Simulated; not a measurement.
# Charge state +1 of H_i (6-fold void) in BaLiF3 (Pm-3m)

Aim: the structure, spin and electronic states of H_i (6-fold void) in BaLiF3 (Pm-3m) with charge +1. The model is a cell of 80 host atoms with 1 H put in.

Calculated with an electronic-structure code; plane-wave PAW DFT, PBEsol; relaxation and single points of a defect supercell at fixed charge in a uniform background.

Most raw output is cut from this account.

## 1. The starting structure

The cell holds 81 atoms: 16 Ba, 16 Li, 48 F and 1 H. Its edges and angles: a = 11.197 Å, b = 11.197 Å, c = 11.197 Å, α = 60.0°, β = 60.0°, γ = 60.0°. It derives from BaLiF3 (space group Pm-3m). Nearest the centre at fractional (0.625, 0.375, 0.625): H81 at 0.00 Å, F58 at 1.98 Å, F55 at 1.98 Å, Ba52 at 1.98 Å, F76 at 1.98 Å, F77 at 1.98 Å, Ba71 at 1.98 Å, Li53 at 2.80 Å. The cell carries charge +1.

Coordinates:

Known beforehand: the electronic dielectric constant, 2.69, and the static one, 15.66, computed on the host (DFPT, PBEsol).

The cell's shortest repeat is 11.2 Å.

## 2. Relaxation, PBEsol

Each atom starts 0.05 Å or so off its site in a random direction: a symmetric start keeps its symmetry, and would miss off-centre moves and Jahn–Teller distortions. Forces are taken at the zone centre alone. The cell holds 1 electron fewer than the neutral one, with a uniform background that keeps it neutral on the whole.

Contents of qp1.relax/input.yaml:

```yaml
crystal:
  lattice:
    - [0.0, 3.95861044, 3.95861044]
    - [3.95861044, 0.0, 3.95861044]
    - [3.95861044, 3.95861044, 0.0]
  atoms:
    - { symbol: Ba, position: [0.0, 0.0, 0.0] }
    - { symbol: Ba, position: [0.5, 0.5, 0.5] }
    - { symbol: Li, position: [0.25, 0.25, 0.25] }
    - { symbol: Li, position: [0.75, 0.75, 0.75] }
    - { symbol: F, position: [0.0, 0.5, 0.5] }
    - { symbol: F, position: [0.5, 0.0, 0.0] }
    - { symbol: F, position: [0.0, 0.0, 0.5] }
    - { symbol: F, position: [0.5, 0.5, 0.0] }
    - { symbol: F, position: [0.0, 0.5, 0.0] }
    - { symbol: F, position: [0.5, 0.0, 0.5] }
  supercell: [2, 2, 2]
  defects: [{ interstitial: { symbol: H, position: [0.625, 0.375, 0.625] } }]
total_charge: 1
basis:
  ecutwfc: 420
  xc_grid: 2
hamiltonian:
  xc: pbesol
kpoints:
  mp_grid: { grid: [1, 1, 1] }
scf:
  occupations: { method: fixed }
  max_iter: 60
output:
  forces: true
  charged_corrections: { epsilon: 2.69, static_epsilon: 15.66 }
relax:
  f_tol: 0.02
  max_steps: 80
  random_displacement: { amplitude: 0.05, seed: 527 }
checkpoint:
  write: "../qp1.relax.run"
  compress: false
  write_wavefunctions: true
  write_every: 100000
```

Launch:

```
> dft run input.yaml --threads 4 --pin off --max-ram 6594MiB --backend cpu --events-out ev --progress --plain --runs-dir out
```

Elapsed: 51 s, on 4 threads of Intel Xeon Platinum 8488C (Sapphire Rapids), shared host; peak memory 1.5 GiB; 3 min of CPU time.

Step by step:

```
step  energy less that of the first step (eV)  largest force component (eV/Å)
   1                                   0.0000                          3.2726
   2                                  -1.6286                          1.2964
   3                                  -2.6176                          1.2233
   4                                  -3.1959                          2.1296
   5                                  -3.8675                          1.9012
   6                                  -4.4026                          1.7385
   7                                  -4.8717                          0.8338
   8                                  -5.1512                          0.4397
   9                                  -5.2571                          0.2265
  10                                  -5.2696                          0.0491
  11                                  -5.2707                          0.0157
```

The atoms that moved most (Å, from the sites as typed, ahead of the random displacement, the mean shift of all atoms taken out):

```
atom      dx      dy      dz  length
 H81  -0.921   0.000  -0.937   1.314
Li53  -0.246   0.000  -0.244   0.346
 F58   0.247   0.000  -0.135   0.281
 F55  -0.128   0.000   0.225   0.258
Ba52   0.113   0.184   0.113   0.244
Ba71   0.113  -0.184   0.113   0.244
Li44   0.060   0.000   0.081   0.100
Li14   0.079   0.000   0.059   0.098
```

The largest force component ends at 0.0157 eV/Å, within the tolerance of 0.02 eV/Å. The energy fell by 5.27 eV, counted from the randomly displaced start.

Neighbours of H81 at the end:

```
atom  distance (Å)
 F55         1.139
 F58         1.141
Li53         1.831
 F60         2.460
 F59         2.460
Ba52         2.617
Ba71         2.618
 F77         3.063
 F76         3.088
```

Among the atoms that came to bonding distance: F55–H81 1.14 Å (from 1.98); F58–H81 1.14 Å (from 1.98).

## 3. Levels and charges at this geometry

The relaxed structure is kept and the sampling changed to a 2×2×2 shifted mesh. This run also reports how far each state near the gap is spread.

The sampling is now a 2×2×2 shifted mesh.

Contents of qp1.point/input.yaml:

```yaml
crystal:
  checkpoint: "../qp1.relax.run"
  host: checkpoint
total_charge: 1
basis:
  ecutwfc: 420
  xc_grid: 2
hamiltonian:
  xc: pbesol
kpoints:
  mp_grid: { grid: [2, 2, 2], shift: [0.5, 0.5, 0.5] }
scf:
  occupations: { method: fermi_dirac, width: 0.01 }
  max_iter: 60
output:
  forces: true
  eigenvalues: true
  charged_corrections:
    epsilon: 2.69
    static_epsilon: 15.66
    defect_position: [0.625, 0.375, 0.625]
  eigenstates: { localisation: true }
  populations: true
  band_densities: [{ bands: [v1, v1] }, { bands: [c1, c1] }]
  write_density: true
  write_potential: true
  volumetric_format: npy
  elf: true
checkpoint:
  read: "../qp1.relax.run"
  write: "../qp1.point.run"
  compress: false
  write_wavefunctions: false
  write_every: 100000
```

Run time: 63 s. Hardware: 4 threads; peak memory 4.9 GiB; 4.1 min of CPU time.

Under PBEsol at a 2×2×2 shifted mesh the largest force component on this structure is 0.03 eV/Å.

States next to the filling edge at the first k-point, on the run's own zero (eigenstates.tsv). The participation number counts the atoms that a state is spread over, of 81; bands count from 0.

```
spin  band  energy (eV)  occupation  participation  largest share on  share
both   266        4.952        2.00           34.1               F29   0.06
both   267        4.975        2.00           27.2               F76   0.08
both   268        4.985        2.00           38.6                F6   0.05
both   269        4.995        2.00           38.1               F29   0.05
both   270        5.062        2.00           41.9               F75   0.04
both   271        5.071        2.00           43.4               F30   0.04
both   272       11.888        0.00           44.6               Ba1   0.04
both   273       11.938        0.00           44.3              Ba61   0.04
both   274       13.021        0.00           41.6               Ba1   0.05
both   275       13.125        0.00           40.1              Ba21   0.05
both   276       13.168        0.00           45.4              Ba22   0.05
```

Under PBEsol at the first k-point of a 2×2×2 shifted mesh, the highest filled state is spread over 43 of 81 atoms, and the lowest empty one, 6.82 eV above it, is spread over 45 of 81 atoms.

Valence electrons by atom (Löwdin), nearest atoms first, with the excess over far atoms of the same element, which can also hold differences between inequivalent host sites (the log counts sites from 0):

```
atom  distance from the centre (Å)  electrons  excess
 H81                          1.32      0.625       -
 F58                          1.74      7.550  -0.194
 F55                          1.76      7.549  -0.195
 F77                          1.99      7.746   0.001
 F76                          2.00      7.746   0.001
Ba52                          2.17      8.148  -0.003
Ba71                          2.17      8.148  -0.003
Li73                          2.80      2.304  -0.001
```

Smooth density of the highest filled band in the bc plane at fractional x = 0.625, through the centre, with atoms of Li and H within 0.45 Å of it.

Ten steps, logarithmic in the rise over the least value, from '0' (-0.06 × 1e-3 Å⁻³) to '9' (1.11 × 1e-3 Å⁻³), each cell a mean:
```
4666578765554554555579865665566
5455468765544455544468986544466
4444445655443444544446776444444
6654434445444456664444455443445
6765433455446656776566555544445
4776444344457875576578745544554
4565444434458997666579975444565
5454444443346898766568986544455
5544444444334565555545655544444
5555544444434456776466678764444
5654555344444457998556689985444
4664566604444445898657668996454
4554577653444454677657755776565
5444466654434444455557775554455
5544445554434445544445555444445
7765444455444457775434444444456
8986565456545656887544455545556
6897577616657865687545544545663
6776589764557997556556654445777
6666478865445788655446664444577
5555456655444566555444544444455
7764565555443445665455567654456
8886566556644446786565578875446
6886577656654544677577647875552
```
Columns run along b (11.2 Å), rows up along c (11.2 Å). Atoms in or near the plane, at fractional coordinates: Li at (0.13, 0.13), Li at (0.09, 0.62), Li at (0.63, 0.12), Li at (0.63, 0.62), H at (0.26, 0.63).

Smooth density of the lowest empty band in the bc plane at fractional x = 0.625, through the centre, with atoms of Li and H within 0.45 Å of it.

Ten steps, logarithmic in the rise over the least value, from '_' (0.00 × 1e-2 Å⁻³) to '@' (1.06 × 1e-2 Å⁻³), each cell a mean:
```
******++==--::--==********++==****##**++==::::==++******++==++
##%%%%####**++==++####%%%%##****##%%%%####++==++**##%%%%%%##**
####%%%%%%####****##%%%%%%%%##**##%%%%%%%%##****##%%%%%%%%%%##
++++**####%%####++++##%%%%%%##**++**##%%%%%%%%****%%%%%%%%##**
--::==++****##**++==++**##****++----++**######**==++######**++
::....::--====++**####**++====--::..::--==++++********++++====
..________....--**%%%%%%##==::..________....--**%%@@%%##++--..
..__________..==**%%@@@@%%##==::____________::++##@@@@@@%%**--
--..________..++##%%%%@@@@%%**==::__________..==**%%@@@@@@##++
==::__________::++**##%%@@%%##**--..__________::==##%%@@@@%%##
++::____________..::++##%%@@%%**==..____________::==##@@@@@@##
++--::::..____..::::--++##%%%%##++--::..____..::----==**%%%%##
******++==::..::==++++++++++++++****++++==::::==++******++==++
##%%%%####++==--++**######**++--**##%%####++==++**##%%%%##**++
**%%%%%%%%%%##****####%%%%%%##++**##%%%%%%%%##**##%%%%%%%%%%**
++**##%%%%%%%%######%%%%%%####**++**##%%%%@@%%##**%%%%%%%%##**
==--==**####%%##**++**######**++----++**##%%%%##==++########**
--....--==++++++++**++++++++====::..::--++++**********++++++==
..______....::==##%%@@%%**==::....______..::--++%%@@@@##++--::
____________..==**%%@@@@%%##==..____________::++##@@@@@@%%**--
::____________--++%%@@@@@@%%**==..__________..==##%%@@@@@@##++
==..__________..--**%%@@@@@@%%++--____________::++##@@@@@@%%##
++::____________..--**%%@@@@%%**--..____________::++##@@@@@@##
++----::..____..----==++##%%%%**++----::..__..::----==**%%%%##
```
Columns run along b (11.2 Å), rows up along c (11.2 Å). Atoms in or near the plane, at fractional coordinates: Li at (0.13, 0.13), Li at (0.09, 0.62), Li at (0.63, 0.12), Li at (0.63, 0.62), H at (0.26, 0.63).

Electrostatic potential energy in the bc plane at fractional x = 0.625, through the centre, with atoms of Li and H within 0.45 Å of it. With pseudopotentials it is smooth inside the atoms' cores, unlike the true potential.

Ten even steps from '0' (-10 eV) to '9' (12 eV), each cell a mean:
```
6899999999986545789999999987534
5789999999987655678999999998654
6789998888888876788888888898876
8899988766788998889988655788998
9999998765678999999998754468999
9999999876678999999999865467899
8888998888788999988899987778899
7313786468889999852269999888999
7200165004899999950005999999999
9610057413789999984002899998899
9975478877788889999646899988788
8999999999887778999999999987667
6899999999987666789999999987544
5789999999998765678999999998654
6788988888898877778888888888876
8899987656789998888988766688998
9999997643578999999998754468999
9999998753468999999999875457899
9888999976678999988899987667899
9731489998888999852269999888999
9820028999988999950005999998999
9961006999988899984002899998899
9998557999987789998646899987778
8999999999986667899999999987556
```
Columns run along b (11.2 Å; values clipped at the 3rd and 97th percentile), rows up along c (11.2 Å). Atoms in or near the plane, at fractional coordinates: Li at (0.13, 0.13), Li at (0.09, 0.62), Li at (0.63, 0.12), Li at (0.63, 0.62), H at (0.26, 0.63).

## 4. A variation

The first relaxation is repeated from another random start, with a change in its input.

Contents of qp1.try1/input.yaml:

```yaml
crystal:
  lattice:
    - [0.0, 3.95861044, 3.95861044]
    - [3.95861044, 0.0, 3.95861044]
    - [3.95861044, 3.95861044, 0.0]
  atoms:
    - { symbol: Ba, position: [0.0, 0.0, 0.0] }
    - { symbol: Ba, position: [0.5, 0.5, 0.5] }
    - { symbol: Li, position: [0.25, 0.25, 0.25] }
    - { symbol: Li, position: [0.75, 0.75, 0.75] }
    - { symbol: F, position: [0.0, 0.5, 0.5] }
    - { symbol: F, position: [0.5, 0.0, 0.0] }
    - { symbol: F, position: [0.0, 0.0, 0.5] }
    - { symbol: F, position: [0.5, 0.5, 0.0] }
    - { symbol: F, position: [0.0, 0.5, 0.0] }
    - { symbol: F, position: [0.5, 0.0, 0.5] }
  supercell: [2, 2, 2]
  defects: [{ interstitial: { symbol: H, position: [0.625, 0.375, 0.625] } }]
total_charge: 1
basis:
  ecutwfc: 420
  xc_grid: 2
hamiltonian:
  xc: pbesol
kpoints:
  mp_grid: { grid: [1, 1, 1] }
scf:
  occupations: { method: fixed }
  max_iter: 60
output:
  forces: true
  charged_corrections:
    epsilon: 2.69
    static_epsilon: 15.66
    defect_position: [0.625, 0.375, 0.625]
relax:
  f_tol: 0.05
  max_steps: 40
  random_displacement: { amplitude: 0.05, seed: 626 }
```

It took 66 s on 4 threads; peak memory 1.4 GiB.

What was changed: loose forces. The energy moves by 0.2 meV alone, so this change doesn't matter here.

From the caveats of place-levels on the PBEsol run of this state at a 2×2×2 shifted mesh, each cut to its opening words:

- charge +1: how wide its charge is, is not read beside other atoms or cores, and a band state would take no correction
- charge +1: its displacements don't fall off away from the defect: farther atoms stand 0.018 Å off the host's places

## 5. What came out

| Property | Result |
| --- | --- |
| charge | +1 |
| total moment | none, the run has no spin polarisation |
| energy gained in the first finished relaxation of this state as set up | 5.27 eV, from the start as set up |
| largest displacement from the places given at the start | 1.31 Å |
| neighbours of H81 | F 1.14, F 1.14, Li 1.83, F 2.46, F 2.46, Ba 2.62, Ba 2.62 Å |
| correction by place-levels, image charge and alignment (PBEsol) | 0.16 eV |
| highest filled state at the first k-point | spread over 43 of 81 atoms |
| lowest empty state at the first k-point | 6.82 eV above it, spread over 45 of 81 atoms |

In words: At charge +1 the cell relaxes by 5.27 eV from its start (a figure that depends in part on that start) in its first finished relaxation; after the last one (PBEsol) atoms stand up to 1.31 Å from the places given at the start; at the first k-point the highest filled state is spread over 43 of 81 atoms and the lowest empty one lies 6.82 eV above it. place-levels (PBEsol) holds charge +1 at 0 μB, and puts (+1/0) at 5.72 eV (no change of the lowest state) above the valence top, with a gap of 6.62 eV. The energy fell by 5.271 eV from the randomly displaced start; against the sites as typed, H81 ends farthest off, by 1.31 Å, once the mean shift is taken out. H81 ends 1.32 Å from where it was put, so the defect's name tells the start alone. What this leaves open: PBEsol makes the gap too small and tends to spread out bound carriers; spin–orbit coupling, which can matter with heavy atoms, is left out.

[Logs are printed without paths, hosts, clocks, repeated set-up lines and the standing remarks that a program may print on its own settings, such as how far it seeks lower states.]

[Hosts, paths, dates, database ids (printed as entryN), source tags and the programs' standing remarks are cut or masked in the printed files.]

[A defect's name tells the site on which it was built; relaxed atoms can leave that site.]

[For some hosts the program warned that the k-mesh of the response run may be too coarse for force constants and the static dielectric constant; such warnings are not shown here.]
